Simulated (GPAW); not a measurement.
Records of electronic-structure calculations.

```
! title: ZrSeS (P3m1): one start, several treatments of the self-energy
! method: DFT, LDA, plane waves, PAW (and 3 further levels or steps)
! program: GPAW 26.7.0
! settings of one run: cutoff 450 eV, GPAW PAW setups 1.2.1 data release, 3×3×2 k-mesh, nbands 358
! cost: 6 runs, 3.1 min in all on 4 MPI ranks of Arm Neoverse V2, shared host (the runs of this entry)
! notes: The cell and positions are those that the Materials Project relaxed with its own functionals (PBE, PBE+U or r2SCAN), kept fixed. Limits: no spin-orbit coupling. Bands and cutoff are finite, so the gap is not at the basis limit. The miss can reach some tenths of an eV and take either sign; the mesh is an error of its own. The 3×3×2 mesh is coarse for this cell, which bears on the long-range parts of exchange and screening.
! G0W0, Godby-Needs plasmon pole: 1.811 eV
! one-shot HSE06: 1.962 eV
! G0W0, extrapolated in the cutoff: 1.983 eV
! one-shot PBE0: 2.663 eV
! G0W0, full frequency, Hilbert transform: 1.807 eV
! known limits: not at the basis limit; no spin-orbit coupling; coarse k mesh
CELL_PARAMETERS angstrom
3.75002 0.00000 0.00000
-1.87501 3.24762 0.00000
0.00000 0.00000 6.23482
ATOMIC_POSITIONS crystal
Zr 0.66667 0.33333 0.01251
Se 0.33333 0.66667 0.75338
S 0.00000 0.00000 0.23411
```

[Paths, hosts, dates, memory and timing lines, banners, echoed tables and standing remarks are left out of the program output.]

[Logs are printed without paths, hosts, clocks, repeated set-up lines and the standing remarks that a program may print on its own settings, such as how far it seeks lower states.]

[Runs of the session that timed out or met a known fault of the program may be left out.]

[Hosts, paths, dates, database ids (printed as entryN), source tags and the programs' standing remarks are cut or masked in the printed files.]
